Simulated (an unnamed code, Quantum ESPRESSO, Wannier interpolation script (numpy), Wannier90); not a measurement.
# Spin Hall response of PtAu, part 2 of 3

How well does PtAu turn a charge current into a spin current?

Quantum ESPRESSO and Wannier90; PBE, plane waves, spinors with spin–orbit coupling; Wannier interpolation.

So far. Step 2 (Self-consistent run): The run, held to time reversal, converged; its Fermi energy lies at 21.04 eV on this program's zero.

## (7) Check of the interpolation

Level of this step: PBE plane-wave DFT on spinors with spin-orbit coupling, PseudoDojo norm-conserving fully relativistic potentials; Wannier interpolation (Wannier90).

Before any sum the model is held against the path.

Contents of w.win:

```
(the same file with)
geninterp = true
```

Command:

```
$ OMP_NUM_THREADS=1 postw90.x w > geninterp.out
```

Output:

```text
[excerpt: banners, tables of k-points and intermediate centres left out]
                                    SYSTEM
                                    ------
                              Lattice Vectors (Ang)
                    a_1     2.799136   0.000000   0.000000
                    a_2    -1.399568   2.424123   0.000000
                    a_3     0.000000   0.000000   4.837343
                   Unit Cell Volume:      32.82354  (Ang^3)
                        Reciprocal-Space Vectors (Ang^-1)
                    b_1     2.244688   1.295971  -0.000000
                    b_2     0.000000   2.591942   0.000000
                    b_3     0.000000  -0.000000   1.298892
 *----------------------------------------------------------------------------*
 |   Site       Fractional Coordinate          Cartesian Coordinate (Ang)     |
 +----------------------------------------------------------------------------+
 | pt   1   0.66667   0.33333   0.00000   |    1.39957   0.80804   0.00000    |
 | au   1   0.00000   0.00000   0.50000   |    0.00000   0.00000   2.41867    |
 *----------------------------------------------------------------------------*
 *-------------------------------- POSTW90 -----------------------------------*
 |  Number of Wannier Functions               :                36             |
 |  Number of electrons per state             :                 1             |
 |  Scissor shift applied to conduction bands :             0.000             |
 |  Number of valence bands                   :       not defined             |
 |  Fermi energy (eV)                         :             0.000             |
 |  Output verbosity (1=low, 5=high)          :                 1             |
 |  Timing Level (1=low, 5=high)              :                 1             |
[... cut ...]
 *----------------------------------------------------------------------------*
 *----------------------------------------------------------------------------*
 *------------------------Generic Band Interpolation--------------------------*
 |  Compute Properties at given k-points      :                 T             |
 |  Calculate band gradients                  :                 F             |
 |  Write data into a single file             :                 T             |
 *----------------------------------------------------------------------------*
 *---------------------------------- K-MESH ----------------------------------*
 +----------------------------------------------------------------------------+
 |                    Distance to Nearest-Neighbour Shells                    |
 |                    ------------------------------------                    |
 |          Shell             Distance (Ang^-1)          Multiplicity         |
 |          -----             -----------------          ------------         |
 +----------------------------------------------------------------------------+
 | The b-vectors are chosen automatically                                     |
 | The following shells are used:                       1,  2                 |
 +----------------------------------------------------------------------------+
 |                        Shell   # Nearest-Neighbours                        |
 |                        -----   --------------------                        |
 |                          1               6                                 |
 |                          2               2                                 |
 +----------------------------------------------------------------------------+
 | Completeness relation is fully satisfied [Eq. (B1), PRB 56, 12847 (1997)]  |
 +----------------------------------------------------------------------------+
 |                  b_k Vectors (Ang^-1) and Weights (Ang^2)                  |
 |                  ----------------------------------------                  |
 |            No.         b_k(x)      b_k(y)      b_k(z)        w_b           |
 |            ---        --------------------------------     --------        |
 +----------------------------------------------------------------------------+
 |                           b_k Directions (Ang^-1)                          |
 |                           -----------------------                          |
 |            No.           x           y           z                         |
 |            ---        --------------------------------                     |
 +----------------------------------------------------------------------------+
 Reading restart information from file w.chk :
 written on   at 20:26:48 ... done
 *---------------------------------------------------------------------------*
 |                      Generic Band Interpolation routines                  |
 *---------------------------------------------------------------------------*
 |                                All done.                                  |
 *---------------------------------------------------------------------------*
 *===========================================================================*
 *===========================================================================*
 All done: postw90 exiting
```

Wannier model against the run's bands. Electronic bands along the path, in eV, zero at the Fermi level; # counts the bands kept:

```
  point    #19    #20    #21    #22    #23    #24    #25    #26
      Γ  -0.78  -0.78  -0.78  -0.78   0.00   0.00   4.04   4.04
halfway  -1.21  -1.21  -0.27  -0.27   4.02   4.02   4.62   4.62
      M   0.68   0.68   1.63   1.63   3.32   3.32   6.60   6.60
halfway  -0.45  -0.26   2.77   2.79   3.72   3.73   7.49   7.50
      K  -0.88  -0.64   3.58   3.65   4.20   4.28   6.04   6.29
halfway  -0.64  -0.57  -0.40  -0.30   4.18   4.19   5.74   5.74
      Γ  -0.78  -0.78  -0.78  -0.78   0.00   0.00   4.04   4.04
halfway  -1.95  -1.85  -0.67  -0.67  -0.09  -0.06   7.02   7.02
      A  -1.66  -1.66  -0.72  -0.72  -0.18  -0.18  12.55  12.55
halfway  -1.03  -1.01  -0.56  -0.54  -0.26  -0.24  12.45  12.47
      L   0.66   0.66   1.08   1.08   1.58   1.58   5.43   5.43
```

The same for DFT:

```
point    #19    #20    #21    #22    #23    #24    #25    #26
    Γ  -0.78  -0.78  -0.78  -0.78   0.00   0.00   4.02   4.02
    M   0.68   0.68   1.63   1.63   3.26   3.26   6.40   6.40
    K  -0.88  -0.64   3.55   3.61   4.11   4.21   5.09   5.33
    Γ  -0.78  -0.78  -0.78  -0.78   0.00   0.00   4.02   4.02
    A  -1.66  -1.66  -0.72  -0.72  -0.18  -0.18  11.04  11.04
    L   0.66   0.66   1.10   1.10   1.59   1.59   5.22   5.22
```

Numbers from this step:

```yaml
miss_along_the_path_near_the_fermi_energy_r_m_s: 0.0123 eV
miss_along_the_path_near_the_fermi_energy_largest: 0.073 eV
```

## (8) Interpolation on dense meshes

The spin Berry curvature peaks sharply where spin–orbit coupling splits states near the Fermi energy, so the sum is repeated on finer meshes, and a temperature smooths the occupation step.

A script takes Wannier90's subspace and gauge as they are, with no iterations of its own, and reads the exact spin matrices. Pairs of states closer than 0.02 eV are damped in the spin and orbital sums (the key broadening serves the optics alone). Meshes are rounded to multiples of the Wannier mesh, and the results are averaged over the point group, which imposes its zeros and equalities. The key l_leaves_out drops the listed p shells from the orbital operator. 

Contents of berry.in:

```
seed = w
model = wannier90
reduce_mesh = true
fermi_energy = 21.04216
temperature = 300
threads = 2
electrons = 21
meshes = 30 30 15  60 60 30  84 84 42
outer_window = 11.4 61.47
frozen_window = 11.4 24.04
l_leaves_out = 2 5  # p shells of the metals
broadening = 0.1
plane = -0.5 -0.0 -0.5  1 0 0  0 0 1
plane_points = 61
node_window = 0.2
node_mesh = 14
```

Command:

```
$ python berry.py berry.in
```

Output:

```text
Wannier interpolation of Berry-phase quantities

 bands 74, functions 36, k-points 108 (6 6 3), neighbours 8
 states in the outer window: 68 to 72; frozen: 20 to 24
 subspace: Omega_I = 27.9961 A^2 [...]; least singular value of the projections 1.35e-01; [...]; share on the trial orbitals 0.9948
 total spread 35.7601 A^2
   n      centre (A)                     spread (A^2)
   1    1.2619    1.3086   -0.2309     1.0468
   2    1.2616    1.3086   -0.2317     1.0471
   3    1.3501    1.2057    0.5427     1.0736
   4    1.3491    1.2058    0.5428     1.0737
   5    2.0631    1.0188   -0.1981     1.1290
   6    2.0628    1.0188   -0.1995     1.1287
[...]
sums are averaged over 24 operations of the point group (12 with time reversal)
 Fermi level of the model for 21 electrons at 300 K: 21.2467 eV (+205 meV from the typed one)
 model ready after 9 s

 anomalous Hall conductivity at the Fermi level (S/cm)
   mesh            T = 0: yz          zx          xy    |  T: yz          zx          xy       seconds   points summed
   30   30   15          0.0         0.0         0.0  |         0.0         0.0         0.0      16.8     13500
   60   60   30          0.0         0.0         0.0  |         0.0         0.0         0.0      11.3      9072
   84   84   42          0.0         0.0         0.0  |         0.0         0.0         0.0      25.3     20736
 mesh 30 30 15: spin Hall z:xy x:yz y:zx     637.4    1693.8    1843.3; orbital    1178.9      96.6     955.6; Nernst   0.000   0.000   0.000
 mesh 60 60 30: spin Hall z:xy x:yz y:zx     663.1    1739.4    1864.6; orbital    1201.0     119.0     955.2; Nernst   0.000   0.000   0.000
 mesh 84 84 42: spin Hall z:xy x:yz y:zx     661.2    1705.9    1859.8; orbital    1208.2     123.8     964.0; Nernst   0.000   0.000   0.000
 largest part removed by the averaging on the shifted mesh 30 30 15 (noise of model and mesh): ahc 58, shc 113, ohc 73

 at the Fermi level, T = 300 K: states below 21.000, density of states 1.036 /eV a cell
[...]
plasma energies xx yy zz (eV):    6.405    6.405    5.350
[...]
spin Hall conductivity ((hbar/e) S/cm); rows current, columns field
   x         0.0        0.0        0.0
             0.0        0.0     1705.9
             0.0    -1859.8        0.0
   y         0.0        0.0    -1705.9
             0.0        0.0        0.0
          1859.8        0.0        0.0
   z         0.0      661.2        0.0
          -661.2        0.0        0.0
             0.0        0.0        0.0
 orbital (atom-centred) Hall conductivity ((hbar/e) S/cm); rows current, columns field
   x         0.0        0.0        0.0
             0.0        0.0      123.8
             0.0     -964.0        0.0
   y         0.0        0.0     -123.8
             0.0        0.0        0.0
           964.0        0.0        0.0
   z         0.0     1208.2        0.0
         -1208.2        0.0        0.0
             0.0        0.0        0.0
[...]
curvature map on 61 x 61 points: largest |Omega| x y z (A^2)     4178.5      974.9       95.7

 touching points of neighbouring bands within 0.2 eV: 7 found (3 s; the search isn't exhaustive)
    k (fractional)              lower band  E-EF (eV)  Chern number
  -0.0001   0.3507  -0.0010       21      -0.101 line or unresolved
   0.4434  -0.4434   0.0323       19       0.196 line or unresolved
  -0.0093   0.3811  -0.4732       22       0.135       +1
   0.0073  -0.3799  -0.4727       22       0.135       -1
   0.3810  -0.3738  -0.4735       22       0.137       +1
   0.3809  -0.0069  -0.4720       22       0.139       +1
  -0.3807   0.0075  -0.4734       22       0.133       -1

 done after 72 s
```

Wall time 72 s (2 threads); peak memory 0.49 GiB.

Counting electrons on the dense mesh moves the Fermi energy by +205 meV from the typed one; the mesh and smearing of the self-consistent run and the miss of the model all enter. All sums of the script use the moved value.

The model follows the run's bands within 1.5 eV of the Fermi energy to 12 meV r.m.s. and 73 meV at worst, inside the 50 and 400 meV that were set as limits.

On the meshes from coarse to fine the spin Hall component z:xy at 300 K reads 637, 663 and 661 (hbar/e) S/cm. The last step changes it by under 1 %, so at the Fermi energy the sum has settled for this model.

T = 300 K, mesh [84, 84, 42]. Spin Hall conductivity against shift of the Fermi energy, zero at the neutral filling; values in (hbar/e) S/cm:

```
shift of the Fermi energy (eV)  z:xy  x:yz  y:zx
                         -1.50   775  -340  1496
                         -1.40   875   124  2107
                         -1.35   780   197  2006
                         -1.25   782  78.8  1597
                         -1.20   842   -18  1418
                         -1.10   830   209  1136
                         -1.00   780   898  1305
                         -0.95   748  1132  1441
                         -0.85   553  1707  1577
                         -0.75   169  1863  1603
                         -0.70  56.5  1896  1627
                         -0.60   400  1656  1592
                         -0.55   675  1527  1567
                         -0.45  1024  1489  1588
                         -0.35  1022  1614  1819
                         -0.30   959  1666  1844
                         -0.20   763  1727  1873
                         -0.10   683  1773  1875
                         -0.05   662  1726  1869
                          0.00   661  1706  1860
                          0.05   632  1682  1851
                          0.10   684  1629  1813
                          0.20   747  1508  1708
                          0.30   829  1434  1589
                          0.35   869  1416  1519
                          0.45   901  1393  1518
                          0.55   818  1355  1540
                          0.60   733  1342  1519
                          0.70   620  1198  1328
                          0.75   560  1164  1269
                          0.85   426  1130  1132
                          0.95   342  1066  1099
                          1.00   302  1048  1046
                          1.10   245  1078  1015
                          1.20   230  1014   941
                          1.25   212  1117   902
                          1.35   215   947   864
                          1.40   217   999   811
                          1.50   200  1070   792
```

Sign(Ω) log10(1 + |Ω|/Å²), Ω along x of the filled states over k along [1.0, 0.0, 0.0] and k along [0.0, 0.0, 1.0].

Ten even steps from '_' (-1.44) to '@' (1.44), each cell a mean:
```
====++%%**========================================**##--====
::::**##**++++================================++++**##++::::
__..++****++++++++========================++++++++****++..__
__..==++++++++++++++++==================++++++++++++++==..__
..::==++++++++++++++++++============++++++++++++++++====::..
--::======++++++++++++++++========++++++++++++++++====--::--
----======++++++++++++++++========++++++++++++++++====------
====**====++++++++++++++++++====++++++++++++++++++====++====
==========++++++++++++++++++====++++++++++++++++++==========
==========++++++++++++++++++====++++++++++++++++++++========
========++++++====++++++++++========++++++++++++++++++======
++++++====================================++========++++++++
++++++++++========================================++++++++++
++++++++++========================================++++++++++
++++==++++========================================++++--++++
******++++========================================++++++****
**##**++++========================================++++++##**
%%##++++==============================================++##%%
@@%%++================================================++%%@@
@@%%==----========================================----==%%@@
####==::--========================================--::--####
++++**==--========================================----==++++
```
Columns: k along [1.0, 0.0, 0.0] from -0.5 to 0.5; rows upwards: k along [0.0, 0.0, 1.0] from -0.5 to 0.5.

Touching points found near the Fermi energy:

```
      k1       k2       k3  lower band of the model  E - EF (eV)  Chern number (0: line or unresolved)
-1.00e-4   0.3507   -0.001                       21       -0.101                                     0
  0.4434  -0.4434   0.0323                       19        0.196                                     0
 -0.0093   0.3811  -0.4732                       22        0.135                                     1
  0.0073  -0.3799  -0.4727                       22        0.135                                    -1
   0.381  -0.3738  -0.4735                       22        0.137                                     1
  0.3809  -0.0069   -0.472                       22        0.139                                     1
 -0.3807   0.0075  -0.4734                       22        0.133                                    -1
```

Lorentzian half width 0.1 eV; sound only where both levels lie in the frozen window. Interband conductivity against photon energy:

```
photon energy (eV)  Re xx = Re yy (S/cm)  Re zz (S/cm)
             0.000                   954          2190
             0.200                  1154          2970
             0.400                  1833          3219
             0.600                  3601          5573
             0.800                  5274          6616
             1.000                  5265          5559
             1.200                  5177          5093
             1.400                  5414          5179
             1.600                  5609          5054
             1.800                  5586          4830
             2.000                  5533          4694
             2.200                  5222          4538
             2.400                  4933          4358
             2.600                  4653          4179
             2.800                  4498          4076
             3.000                  4357          3983
             3.200                  4222          3863
             3.400                  4152          3780
             3.600                  4099          3740
             3.800                  4051          3719
             4.000                  3994          3694
             4.200                  3943          3645
             4.400                  3926          3763
             4.600                  3864          3813
             4.800                  3872          3815
             5.000                  3842          3927
             5.200                  3758          3996
             5.400                  3753          4011
             5.600                  3823          4028
             5.800                  3953          4063
             6.000                  4080          3983
```

(Part 2 of 3 ends here.)

[Logs and program files are shortened in this print: banners, set-up blocks, solver, clock and traceback lines can be left out without a mark of their own.]

[Logs are printed without paths, hosts, clocks, repeated set-up lines and the standing remarks that a program may print on its own settings, such as how far it seeks lower states.]

[Hosts, paths, dates, database ids (printed as entryN), source tags and the programs' standing remarks are cut or masked in the printed files.]

[Where a cell is said to come from a database of computed structures, the database is the Materials Project.]

[Lattice constants of own cells that a recipe calls measured were typed without a cited source.]

[This study's Quantum ESPRESSO runs used version 7.5.]
